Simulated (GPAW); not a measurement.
# Calculated records

```cif
data_bete
_symmetry_space_group_name_H-M 'F-43m'
_symmetry_Int_Tables_number 216
_cell_length_a 5.5400
_cell_length_b 5.5400
_cell_length_c 5.5400
_cell_angle_alpha 90.000
_cell_angle_beta 90.000
_cell_angle_gamma 90.000
_cell_volume 170.03
loop_
_atom_site_label
_atom_site_type_symbol
_atom_site_symmetry_multiplicity
_atom_site_Wyckoff_symbol
_atom_site_fract_x
_atom_site_fract_y
_atom_site_fract_z
_atom_site_occupancy
Te1 Te 4 c 0.25000 0.25000 0.25000 1
Be1 Be 4 a 0.00000 0.00000 0.00000 1
_calc_subject 'BeTe: optical spectrum from first principles'
_calc_method 'DFT, PBE, plane-wave PAW (GPAW data sets), scalar-relativistic, RPA, optical limit (and 1 further level or step)'
_calc_program 'GPAW 26.7.0'
_calc_settings_of_one_run 'response mesh 11×11×11, line width 0.15 eV, local field cutoff 50 eV, cutoff 500 eV, RPA kernel'
_calc_cost '2 runs, 1.7 min in all on 1 thread of Arm Neoverse V1, shared host (the runs of this entry)'
_calc_notes 'The database entry behind the starting cell differs from later determinations by our own check (an axis about 1.5 % short against later determinations). Excitons and phonon-assisted transitions are missing; PBE gaps are as a rule too small, which pulls the onset down and ε∞ up. Distinct maxima of Im ε, read by a parabola through the highest points, lie at 5.07 eV (21), 5.87 eV (17) and 7.83 eV (5.7). Spin-orbit coupling is left out although heavy atoms are present.'
_calc_electronic_dielectric_constant_eps_infinity_mean_over_x_y_and_z_by_symmetry_where_fewer_were_run_rpa '7.04'
_calc_main_peak_of_im_epsilon_first_axis '5.07 eV'
```

[Machine, clock and banner lines and Python warnings are left out of the logs.]

[Logs are printed without paths, hosts, clocks, repeated set-up lines and the standing remarks that a program may print on its own settings, such as how far it seeks lower states.]

[Hosts, paths, dates, database ids (printed as entryN), source tags and the programs' standing remarks are cut or masked in the printed files.]
